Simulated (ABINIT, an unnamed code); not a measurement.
Two runs on KCl (Sylvite).

It takes space group Fm-3m (No. 225, cubic). The conventional cell has a = 6.293 Å, b = 6.293 Å, c = 6.293 Å, α = 90.00°, β = 90.00°, γ = 90.00°. Nearest to K lie 6 Cl at 3.15 Å. Nearest to Cl lie 6 K at 3.15 Å. Farther neighbours and most contacts between anions are not listed.

```
K Cl
1.0
     0.00000    3.14647    3.14647
     3.14647    0.00000    3.14647
     3.14647    3.14647    0.00000
K Cl
1 1
Cartesian
  0.0000 0.0000 0.0000
  3.1465 3.1465 3.1465
```

The cell and positions come from the Crystallography Open Database and are kept as given unless a step says otherwise.

The first (ABINIT, G0W0 on PBE, norm-conserving files, 4×4×4 mesh, 83 bands, screening to 141.5 eV, Godby-Needs plasmon pole) moved the gap on the mesh from 5.19 eV to 7.96 eV.

**Question.** What gap does the second give (ABINIT, one-shot COHSEX on PBE, norm-conserving files, 4×4×4 mesh, 83 bands, screening to 141.5 eV, static)?

9.73 eV, that is +1.76 eV from the first. The static limit lacks the factor Z and usually overshoots.

In the one-shot COHSEX run levels were corrected at 1 k point alone, so a gap called «on the mesh» is the least over those, and an edge elsewhere would be missed.

Measured cost of this study's runs, whether or not they are used above (ABINIT, PBE, KCl, 2 atoms, cutoff 33 Ha), all on 4 MPI ranks of Intel Xeon Platinum 8259CL at 2.50GHz (Skylake/Cascade Lake), shared host:

| run | k-mesh | bands | screening cutoff | frequencies | wall time |
| --- | --- | --- | --- | --- | --- |
| SCF | 6×6×6 | – | – | – | 19 s |
| states at fixed density | 4×4×4 | 201 | – | – | 1.8 min |
| screening | 4×4×4 | 83 | 5.2 Ha | plasmon pole | 31 s |
| G0W0 self-energy | 4×4×4 | 83 | 5.2 Ha | plasmon pole | 9.3 s |
| one-shot COHSEX self-energy | 4×4×4 | 83 | 5.2 Ha | – | 4 s |

Each time is that of one step. Some steps read the files of earlier runs, which need not all be listed here.

[Paths, hosts, dates, memory and timing lines, banners, echoed tables and standing remarks are left out of the program output.]

[Logs are printed without paths, hosts, clocks, repeated set-up lines and the standing remarks that a program may print on its own settings, such as how far it seeks lower states.]

[Runs of the session that timed out or met a known fault of the program may be left out.]

[Hosts, paths, dates, database ids (printed as entryN), source tags and the programs' standing remarks are cut or masked in the printed files.]

[G0W0 gaps are taken among the corrected bands and points alone; a level outside them can change the order at an edge.]

[Where the unnamed code stands beside ABINIT at settings called matched, ABINIT's density can come from a denser mesh and the files from another edition; pairs whose starting gaps differed by over 0.03 eV were left out, so agreement reads better than it is.]
